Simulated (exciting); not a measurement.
# MgBr2: the Br K edge from the Bethe–Salpeter equation, part 2 of 3

Wanted: the near-edge spectrum and the bound core excitons at the Br K edge of MgBr2.

exciting sodium; X-ray absorption, core-level Bethe-Salpeter equation, exchange and statically screened direct term, Tamm-Dancoff, all-electron LAPW+lo LDA.

So far. Step 3 (A richer basis for the empty states): Against the first ground state the total energy moves by -5 meV an atom and the gap by 0.00 eV.

The database entry behind the starting cell has ideal inner coordinates that were not refined, so it need not match the best structure at ambient conditions.

## (4) Screening, kernels and BSE for Br atom 1

The absorber has nearest neighbours 3 Mg at 2.70 Å (site symmetry 3m).

input.xml reads:

```
<input>
  <title>MgBr2</title>
  <structure speciespath="." autormt="false" epslat="1.0e-5">
    <crystal>
      <basevect>7.1998565335 0.0000000000 0.0000000000</basevect>
      <basevect>-3.5999282668 6.2352586616 0.0000000000</basevect>
      <basevect>0.0000000000 0.0000000000 11.8296855380</basevect>
    </crystal>
    <species speciesfile="Br.xml" rmt="2.300">
      <atom coord="0.6666666667 0.3333333333 0.7500000000"/>
      <atom coord="0.3333333333 0.6666666667 0.2500000000"/>
    </species>
    <species speciesfile="Mg.xml" rmt="2.300">
      <atom coord="0.0000000000 0.0000000000 0.0000000000"/>
    </species>
  </structure>
  <groundstate do="skip" xctype="LDA_PW" ngridk="5 5 2" rgkmax="7" gmaxvr="14" nempty="8" swidth="0.001" maxscl="100" epsengy="1e-5"/>
  <xs xstype="BSE" ngridk="5 5 2" ngridq="5 5 2" vkloff="0.097 0.273 0.493" rgkmax="7" nempty="32" gqmax="3" lmaxapwwf="5" lmaxemat="2" broad="0.04630" tevout="true">
    <energywindow intv="487.868 489.485" points="439"/>
    <screening screentype="full" nempty="55"/>
    <BSE xas="true" xasspecies="1" xasatom="1" xasedge="K" bsetype="singlet" nstlxas="1 28"/>
    <qpointset>
      <qpoint>0 0 0</qpoint>
    </qpointset>
    <plan>
      <doonly task="xsgeneigvec"/>
      <doonly task="writepmatxs"/>
      <doonly task="scrgeneigvec"/>
      <doonly task="scrwritepmat"/>
      <doonly task="screen"/>
      <doonly task="scrcoulint"/>
      <doonly task="exccoulint"/>
    </plan>
  </xs>
</input>
```

input.xml for the last start (plan only) reads:

```
  <plan>
    <doonly task="bse"/>
  </plan>
```

Launch:

```bash
$ OMP_NUM_THREADS=1 mpirun -n 4 exciting
$ OMP_NUM_THREADS=4 exciting
```

Numbers of over 12 decimals in the logs are rounded to 6 here.

The log of the run:

```text
| EXCITING SODIUM started for task xsgeneigvec ( 301)                          =
One-shot GS runs for BSE calculations
One-shot GS runs for k+qmt/2 grids
Info(xsgeneigvec): Generating eigenvectors for Q-point      1
Info(xsgeneigvec): Generation of eigenvectors finished
| EXCITING SODIUM started for task writepmatxs ( 320)                          =
Info(writepmatxs): Momentum matrix elements finished
| EXCITING SODIUM started for task scrgeneigvec ( 401)                         =
One-shot GS runs for BSE calculations
One-shot GS runs for k+qmt/2 grids
Info(xsgeneigvec): Generating eigenvectors for Q-point      1
Using screening GS parameters.
Info(xsgeneigvec): Generation of eigenvectors finished
| EXCITING SODIUM started for task scrwritepmat ( 420)                         =
Info(writepmatxs): Momentum matrix elements finished
Info(scrwritepmat): Momentum matrix elements for screening finished
| EXCITING SODIUM started for task screen ( 430)                               =
Info(screenlauncher): Calculating screening for unshifted q-grid.
Info(screenlauncher): Number of q points:      10
Info(screenlauncher): lowest (partially)  unoccupied state:     23
Info(screenlauncher): highest (partially) occupied state  :     22
Info(screenlauncher): number of occupied states considered:   22
Info(screenlauncher): number of unoccupied states considered:   56
Info(screenlauncher): Starting loop over q-points
Info(screenlauncher): Screening for unshifted q-grid finished
Info(screenlauncher): Screening finished
| EXCITING SODIUM started for task scrcoulint ( 440)                           =
Info(scrcoulintlauncher): Setting up screened Coulomb interaction matrix W.
Info(scrcoulintlauncher): Using momentum transfer vectors from list :   1 to  1
Info(scrcoulintlauncher): Calculating screened Coulomb interaction matrix W
Info(scrcoulintlauncher): Momentum transfer list index: iqmt=  1
Info(scrcoulintlauncher): Momentum transfer: vqmtl=   0.000   0.000   0.000
Info(scrcoulintlauncher): Calculating RR block of W
Info(scrcoulint): Inspecting occupations...
Info(setranges_modxs): Number of non-reduced k-points:       50
Info(setranges_modxs): Number of states considered:       55
Info(setranges_modxs): Number of (partially) occupied states:       18
Info(setranges_modxs): Highest (partially) occupied states:       22
Info(setranges_modxs): Number of (partially) unoccupied states:       33
Info(setranges_modxs): Lowest (partially) unoccupied states:       23
Info(scrcoulint): Selecting transitions...
Info(select_transitions): Inspecting transitions in the  band interval:
  lowest occupied state:   1
  highest occupied state:   2
  lowest unoccupied state:  23
  highest unoccupied state:  50
  Opening gap with a scissor of:      0.000/H      0.000/eV
Info(select_transitions): Number of participating transitions:    2800
Info(scrcoulint): Size of file SCCLI will be about     0.059581 GB
Info(scrcoulint): Using q-grid
Info(scrcoulint): Number of reduced q-points:     10
Info(scrcoulint): Number of non-reduced q-points:     50
Info(scrcoulint): Calculating W(G1,G2,qr) fourier coefficients
Info(scrcoulint): Calculating W matrix elements
Info(scrcoulintlauncher): Screened coulomb interaction finished for iqmt=   1
| EXCITING SODIUM started for task exccoulint ( 441)                           =
Info(exccoulintlauncher): Setting up exchange interaction matrix V.
Info(exccoulintlauncher): Using momentum transfer vectors from list :   1 to  1
Info(exccoulintlauncher):Calculating exchange interaction matrix V
Info(exccoulintlauncher): Momentum transfer list index: iqmt=  1
Info(exccoulintlauncher): Momentum transfer: vqmtl=   0.000   0.000   0.000
Info(exccoulintlauncher): Calculating RR block of V
Info(exccoulint): Inspecting occupations...
Info(setranges_modxs): Number of non-reduced k-points:       50
Info(setranges_modxs): Number of states considered:       55
Info(setranges_modxs): Number of (partially) occupied states:       18
Info(setranges_modxs): Highest (partially) occupied states:       22
Info(setranges_modxs): Number of (partially) unoccupied states:       33
Info(setranges_modxs): Lowest (partially) unoccupied states:       23
Info(exccoulint): Selecting transitions...
Info(select_transitions): Inspecting transitions in the  band interval:
  lowest occupied state:   1
  highest occupied state:   2
  lowest unoccupied state:  23
  highest unoccupied state:  50
  Opening gap with a scissor of:      0.000/H      0.000/eV
Info(select_transitions): Number of participating transitions:    2800
Info(exccoulint): Size of file EXCLI will be about     0.059581 GB
Info(exccoulint): Generating plane wave matrix elements for momentum transfer iqmt=   1
  Timing (in seconds)	   :     440.172
Info(exccoulint): Generating V matrix elements
Info(exccoulint): Zeroing Coulomb potential at G+qmt index:  1
Info(exccoulintlauncher): Exchange interaction finished for iqmt=   1
| EXCITING SODIUM started for task bse ( 445)                                  =
Info(bselauncher): Init time:    0.531196
Info(bselauncher): Setting up and diagonalizing BSE Hamiltonian.
Info(bselauncher): Using momentum transfer vectors from list :   1 to  1
Info(bselauncher): Distributing qmt-points over   1 processes.
Info(bselauncher): BSE type: singlet
Info(bselauncher): Momentum transfer list index: iqmt=  1
Info(bselauncher): Momentum transfer: vqmtl=   0.000   0.000   0.000
Info(bse): Inspecting occupations...
Info(setranges_modxs): Number of non-reduced k-points:       50
Info(setranges_modxs): Number of states considered:       55
Info(setranges_modxs): Number of (partially) occupied states:       18
Info(setranges_modxs): Highest (partially) occupied states:       22
Info(setranges_modxs): Number of (partially) unoccupied states:       33
Info(setranges_modxs): Lowest (partially) unoccupied states:       23
Info(select_transitions): Inspecting transitions in the  band interval:
  lowest occupied state:   1
  highest occupied state:   2
  lowest unoccupied state:  23
  highest unoccupied state:  50
  Opening gap with a scissor of:      0.000/H      0.000/eV
Info(select_transitions): Number of participating transitions:    2800
Info(bse): Selecting transitions...
Info(bse):bsegap (eV): 13288.373434
Info(bse): Assembling BSE matrix
  RR/RA blocks of global BSE-Hamiltonian:
  Size of the Hamiltonian:    2800
  Number of k-points:      50
  Distributing matrix to   1 processes
  Local matrix shape   2800 x  2800
Info(bse): max local RAM needed for BSE matrices ~     0.116825 GB
Info(setup_bse_block): Setting up RR part of hamiltonian
Info(setup_bse_block): Singlet spin state
Info(bse): Diagonalizing RR Hamiltonian (TDA)
Info(bse): Invoking Lapack routine ZHEEVR
      2800 eigen solutions found in the interval:
         i1=       1 i2=    2800
Info(bse): Writing excition energies and oscillator strengths to text file.
Info(makespectrum_dist): Making spectrum using formula for coupling with time reversed AR basis.
Info(makespectrum_dist): Using formalism for vanishing momentum transfer.
Info(writederived): Writing quantities derived from the macroscopic dielectric function.
Info(bselauncher): Spectrum finished for iqmt=  1
Info(bselauncher): All done for BSE type singlet
```

Wall time 12 min (4 MPI ranks of Arm Neoverse V1, shared host).

Wall time by task: xsgeneigvec 4 s, writepmatxs 6.5 s, scrgeneigvec 3.1 s, scrwritepmat 2.6 s, screen 1.7 min, scrcoulint 2.6 min, exccoulint 7.4 min, bse 12 s.

The Br K spectrum of Br atom 1 (energy from the Kohn–Sham onset, core level to the lowest empty state found on the meshes used, 13287.55 eV; the ground-state mesh sets it, and the shifted mesh has its lowest transition 0.82 eV above it; Im ε scaled to the maximum of the singlet run; cut below the end of the band set):

```tsv
E (eV)	isotropic	ε ⊥ c	ε ∥ c
-11.5	0.03	0.03	0.03
-11.0	0.03	0.03	0.03
-10.5	0.03	0.03	0.03
-10.0	0.03	0.03	0.03
-9.5	0.04	0.03	0.04
-9.0	0.04	0.04	0.04
-8.5	0.04	0.04	0.04
-8.0	0.05	0.05	0.05
-7.5	0.05	0.05	0.05
-7.0	0.06	0.06	0.06
-6.5	0.06	0.06	0.07
-6.0	0.07	0.07	0.08
-5.5	0.08	0.08	0.09
-5.0	0.10	0.10	0.10
-4.5	0.12	0.11	0.12
-4.0	0.14	0.13	0.15
-3.5	0.17	0.16	0.18
-3.0	0.22	0.21	0.24
-2.5	0.29	0.27	0.32
-2.0	0.39	0.36	0.44
-1.5	0.54	0.51	0.62
-1.0	0.75	0.71	0.81
-0.5	0.93	0.93	0.91
0.0	0.99	1.03	0.91
0.5	0.98	1.01	0.91
1.0	0.96	0.98	0.92
1.5	0.97	0.99	0.93
2.0	0.99	1.01	0.94
2.5	1.00	1.02	0.95
3.0	0.99	1.02	0.94
3.5	0.97	1.00	0.91
4.0	0.95	0.97	0.89
4.5	0.91	0.93	0.88
5.0	0.87	0.87	0.86
5.5	0.80	0.80	0.81
6.0	0.71	0.71	0.72
6.5	0.63	0.63	0.63
7.0	0.57	0.58	0.56
7.5	0.53	0.54	0.52
8.0	0.51	0.51	0.51
8.5	0.51	0.50	0.53
9.0	0.51	0.48	0.55
9.5	0.50	0.47	0.57
10.0	0.49	0.46	0.56
10.5	0.48	0.45	0.54
11.0	0.48	0.45	0.53
11.5	0.48	0.46	0.52
12.0	0.50	0.49	0.52
12.5	0.52	0.53	0.51
13.0	0.54	0.55	0.50
13.5	0.53	0.56	0.49
14.0	0.52	0.55	0.47
14.5	0.50	0.52	0.45
15.0	0.48	0.49	0.45
15.5	0.46	0.47	0.45
16.0	0.45	0.45	0.45
16.5	0.44	0.44	0.44
17.0	0.43	0.42	0.44
17.5	0.42	0.41	0.43
18.0	0.40	0.39	0.43
18.5	0.39	0.38	0.41
```

Maxima (height): 0.0 eV (0.99), 2.4 eV (1.00) and 13.2 eV (0.54).

The Hamiltonian has 2800 rows. The lowest groups of eigenvalues and the brightest ones, on the scale above (the program counts from the shifted mesh's onset, 0.82 eV higher). Core spinors bring spin-forbidden partners, so dark means forbidden by spin or by symmetry, and the shifted mesh splits states that symmetry would keep together:

```tsv
energy (eV)	states within 10 meV	relative strength
-0.727	2	0.87
-0.269	2	0.99
-0.245	2	1.00
0.229	2	0.083
0.284	2	0.054
0.414	2	0.047
0.652	2	0.14
1.991	2	0.11
5.442	2	0.11
5.469	2	0.17
```

## (5) Independent particles

input.xml, as its differences from that of step 4:

```diff
@@ -20,3 +20,3 @@
     <screening screentype="full" nempty="55"/>
-    <BSE xas="true" xasspecies="1" xasatom="1" xasedge="K" bsetype="singlet" nstlxas="1 28"/>
+    <BSE xas="true" xasspecies="1" xasatom="1" xasedge="K" bsetype="IP" nstlxas="1 28"/>
     <qpointset>
@@ -25,9 +25,3 @@
     <plan>
-      <doonly task="xsgeneigvec"/>
-      <doonly task="writepmatxs"/>
-      <doonly task="scrgeneigvec"/>
-      <doonly task="scrwritepmat"/>
-      <doonly task="screen"/>
-      <doonly task="scrcoulint"/>
-      <doonly task="exccoulint"/>
+      <doonly task="bse"/>
     </plan>
```

Launch:

```bash
$ OMP_NUM_THREADS=4 exciting
```

The log of the run:

```text
| EXCITING SODIUM started for task bse ( 445)                                  =
Info(bselauncher): Init time:    0.529706
Info(bselauncher): Setting up and diagonalizing BSE Hamiltonian.
Info(bselauncher): Using momentum transfer vectors from list :   1 to  1
Info(bselauncher): Distributing qmt-points over   1 processes.
Info(bselauncher): BSE type: IP
Info(bselauncher): Momentum transfer list index: iqmt=  1
Info(bselauncher): Momentum transfer: vqmtl=   0.000   0.000   0.000
Info(bse): Inspecting occupations...
Info(setranges_modxs): Number of non-reduced k-points:       50
[...]
highest unoccupied state:  50
  Opening gap with a scissor of:      0.000/H      0.000/eV
Info(select_transitions): Number of participating transitions:    2800
Info(bse): Selecting transitions...
Info(bse):bsegap (eV): 13288.373434
Info(bse): IP requested, nothing much to do
Info(bse): Writing excition energies and oscillator strengths to text file.
Info(makespectrum_dist): Making spectrum using formula for coupling with time reversed AR basis.
Info(makespectrum_dist): Using formalism for vanishing momentum transfer.
Info(writederived): Writing quantities derived from the macroscopic dielectric function.
Info(bselauncher): Spectrum finished for iqmt=  1
Info(bselauncher): All done for BSE type IP
```

It took 1.5 s on 4 threads.

Maxima (height): 6.5 eV (0.88) and 14.7 eV (0.65). Against the singlet run the r.m.s. difference is 46 %. Moving the earlier curve by +3.3 eV leaves 19 %. The highest maximum lies at 6.5 eV (0.88), against 2.4 eV (1.00).

## (6) Exchange alone

input.xml, as its differences from that of step 5:

```diff
@@ -20,3 +20,3 @@
     <screening screentype="full" nempty="55"/>
-    <BSE xas="true" xasspecies="1" xasatom="1" xasedge="K" bsetype="IP" nstlxas="1 28"/>
+    <BSE xas="true" xasspecies="1" xasatom="1" xasedge="K" bsetype="RPA" nstlxas="1 28"/>
     <qpointset>
```

Launch:

```bash
$ OMP_NUM_THREADS=4 exciting
```

The log of the run:

```text
| EXCITING SODIUM started for task bse ( 445)                                  =
Info(bselauncher): Init time:    0.528997
Info(bselauncher): Setting up and diagonalizing BSE Hamiltonian.
Info(bselauncher): Using momentum transfer vectors from list :   1 to  1
Info(bselauncher): Distributing qmt-points over   1 processes.
Info(bselauncher): BSE type: RPA
Info(bselauncher): Momentum transfer list index: iqmt=  1
Info(bselauncher): Momentum transfer: vqmtl=   0.000   0.000   0.000
Info(bse): Inspecting occupations...
Info(setranges_modxs): Number of non-reduced k-points:       50
[...]
Info(setup_bse_block): Setting up RR part of hamiltonian
Info(setup_bse_block): Using RPA approximation
Info(bse): Diagonalizing RR Hamiltonian (TDA)
Info(bse): Invoking Lapack routine ZHEEVR
      2800 eigen solutions found in the interval:
         i1=       1 i2=    2800
Info(bse): Writing excition energies and oscillator strengths to text file.
Info(makespectrum_dist): Making spectrum using formula for coupling with time reversed AR basis.
Info(makespectrum_dist): Using formalism for vanishing momentum transfer.
Info(writederived): Writing quantities derived from the macroscopic dielectric function.
Info(bselauncher): Spectrum finished for iqmt=  1
Info(bselauncher): All done for BSE type RPA
```

It took 14 s on 4 threads.

Maxima (height): 6.5 eV (0.88) and 14.7 eV (0.65). The spectrum is that of the independent-particle run within 1 %.

## (7) Direct term alone

input.xml, as its differences from that of step 6:

```diff
@@ -20,3 +20,3 @@
     <screening screentype="full" nempty="55"/>
-    <BSE xas="true" xasspecies="1" xasatom="1" xasedge="K" bsetype="RPA" nstlxas="1 28"/>
+    <BSE xas="true" xasspecies="1" xasatom="1" xasedge="K" bsetype="triplet" nstlxas="1 28"/>
     <qpointset>
```

Launch:

```bash
$ OMP_NUM_THREADS=4 exciting
```

The log of the run:

```text
| EXCITING SODIUM started for task bse ( 445)                                  =
Info(bselauncher): Init time:    0.528169
Info(bselauncher): Setting up and diagonalizing BSE Hamiltonian.
Info(bselauncher): Using momentum transfer vectors from list :   1 to  1
Info(bselauncher): Distributing qmt-points over   1 processes.
Info(bselauncher): BSE type: triplet
Info(bselauncher): Momentum transfer list index: iqmt=  1
Info(bselauncher): Momentum transfer: vqmtl=   0.000   0.000   0.000
Info(bse): Inspecting occupations...
[...]
Info(setup_bse_block): Setting up RR part of hamiltonian
Info(setup_bse_block): Triplet spin state
Info(bse): Diagonalizing RR Hamiltonian (TDA)
Info(bse): Invoking Lapack routine ZHEEVR
      2800 eigen solutions found in the interval:
         i1=       1 i2=    2800
Info(bse): Writing excition energies and oscillator strengths to text file.
Info(makespectrum_dist): Making spectrum using formula for coupling with time reversed AR basis.
Info(makespectrum_dist): Using formalism for vanishing momentum transfer.
Info(writederived): Writing quantities derived from the macroscopic dielectric function.
Info(bselauncher): Spectrum finished for iqmt=  1
Info(bselauncher): All done for BSE type triplet
```

The job ended after 12 s (4 threads).

Maxima (height): 0.0 eV (0.99), 2.4 eV (1.00) and 13.2 eV (0.54). The spectrum is that of the singlet run within 1 %.

## (8) A changed run

In this try the input is made faulty on purpose, to show what that does.

input.xml, as its differences from that of step 7:

```diff
@@ -19,4 +19,4 @@
     <energywindow intv="487.868 489.485" points="439"/>
-    <screening screentype="full" nempty="55"/>
-    <BSE xas="true" xasspecies="1" xasatom="1" xasedge="K" bsetype="triplet" nstlxas="1 28"/>
+    <screening screentype="full" nempty="8"/>
+    <BSE xas="true" xasspecies="1" xasatom="1" xasedge="K" bsetype="singlet" nstlxas="1 28"/>
     <qpointset>
@@ -25,3 +25,6 @@
     <plan>
-      <doonly task="bse"/>
+      <doonly task="scrgeneigvec"/>
+      <doonly task="scrwritepmat"/>
+      <doonly task="screen"/>
+      <doonly task="scrcoulint"/>
     </plan>
```

input.xml for the last start (plan only) reads:

```
  <plan>
    <doonly task="bse"/>
  </plan>
```

Launch:

```bash
$ OMP_NUM_THREADS=1 mpirun -n 4 exciting
$ OMP_NUM_THREADS=4 exciting
```

The log of the run:

```text
| EXCITING SODIUM started for task scrgeneigvec ( 401)                         =
One-shot GS runs for BSE calculations
One-shot GS runs for k+qmt/2 grids
Info(xsgeneigvec): Generating eigenvectors for Q-point      1
Using screening GS parameters.
Info(xsgeneigvec): Generation of eigenvectors finished
| EXCITING SODIUM started for task scrwritepmat ( 420)                         =
Info(writepmatxs): Momentum matrix elements finished
Info(scrwritepmat): Momentum matrix elements for screening finished
| EXCITING SODIUM started for task screen ( 430)                               =
[...]
Info(setup_bse_block): Setting up RR part of hamiltonian
Info(setup_bse_block): Singlet spin state
Info(bse): Diagonalizing RR Hamiltonian (TDA)
Info(bse): Invoking Lapack routine ZHEEVR
      2800 eigen solutions found in the interval:
         i1=       1 i2=    2800
Info(bse): Writing excition energies and oscillator strengths to text file.
Info(makespectrum_dist): Making spectrum using formula for coupling with time reversed AR basis.
Info(makespectrum_dist): Using formalism for vanishing momentum transfer.
Info(writederived): Writing quantities derived from the macroscopic dielectric function.
Info(bselauncher): Spectrum finished for iqmt=  1
Info(bselauncher): All done for BSE type singlet
```

The job ended after 3.5 min (4 MPI ranks).

Wall time by task: scrgeneigvec 3.9 s, scrwritepmat 2.3 s, screen 34 s, scrcoulint 2.5 min, bse 12 s.

The input has a fault: far too few empty states in the screening. The spectrum differs from the singlet run by 8 % r.m.s. The highest maximum lies at -0.3 eV (1.09), against 2.4 eV (1.00). The first bright state moves from -0.73 to -0.95 eV. Too few states underscreen, so the attraction is too strong.

```tsv
E (eV)	first run	this run
-11.0	0.03	0.03
-10.0	0.03	0.03
-9.0	0.04	0.04
-8.0	0.05	0.05
-7.0	0.06	0.06
-6.0	0.07	0.08
-5.0	0.10	0.11
-4.0	0.14	0.16
-3.0	0.22	0.26
-2.0	0.39	0.49
-1.0	0.75	0.91
0.0	0.99	1.08
1.0	0.96	1.00
2.0	0.99	1.00
3.0	0.99	0.97
4.0	0.95	0.91
5.0	0.87	0.82
6.0	0.71	0.67
7.0	0.57	0.54
8.0	0.51	0.49
9.0	0.51	0.49
10.0	0.49	0.47
11.0	0.48	0.46
12.0	0.50	0.48
13.0	0.54	0.52
14.0	0.52	0.49
15.0	0.48	0.45
16.0	0.45	0.42
17.0	0.43	0.40
18.0	0.40	0.38
```

(Continued in part 3 of 3.)

[Banner, clock and machine lines of the logs are left out without a mark of their own.]

[Logs are printed without paths, hosts, clocks, repeated set-up lines and the standing remarks that a program may print on its own settings, such as how far it seeks lower states.]

[Hosts, paths, dates, database ids (printed as entryN), source tags and the programs' standing remarks are cut or masked in the printed files.]
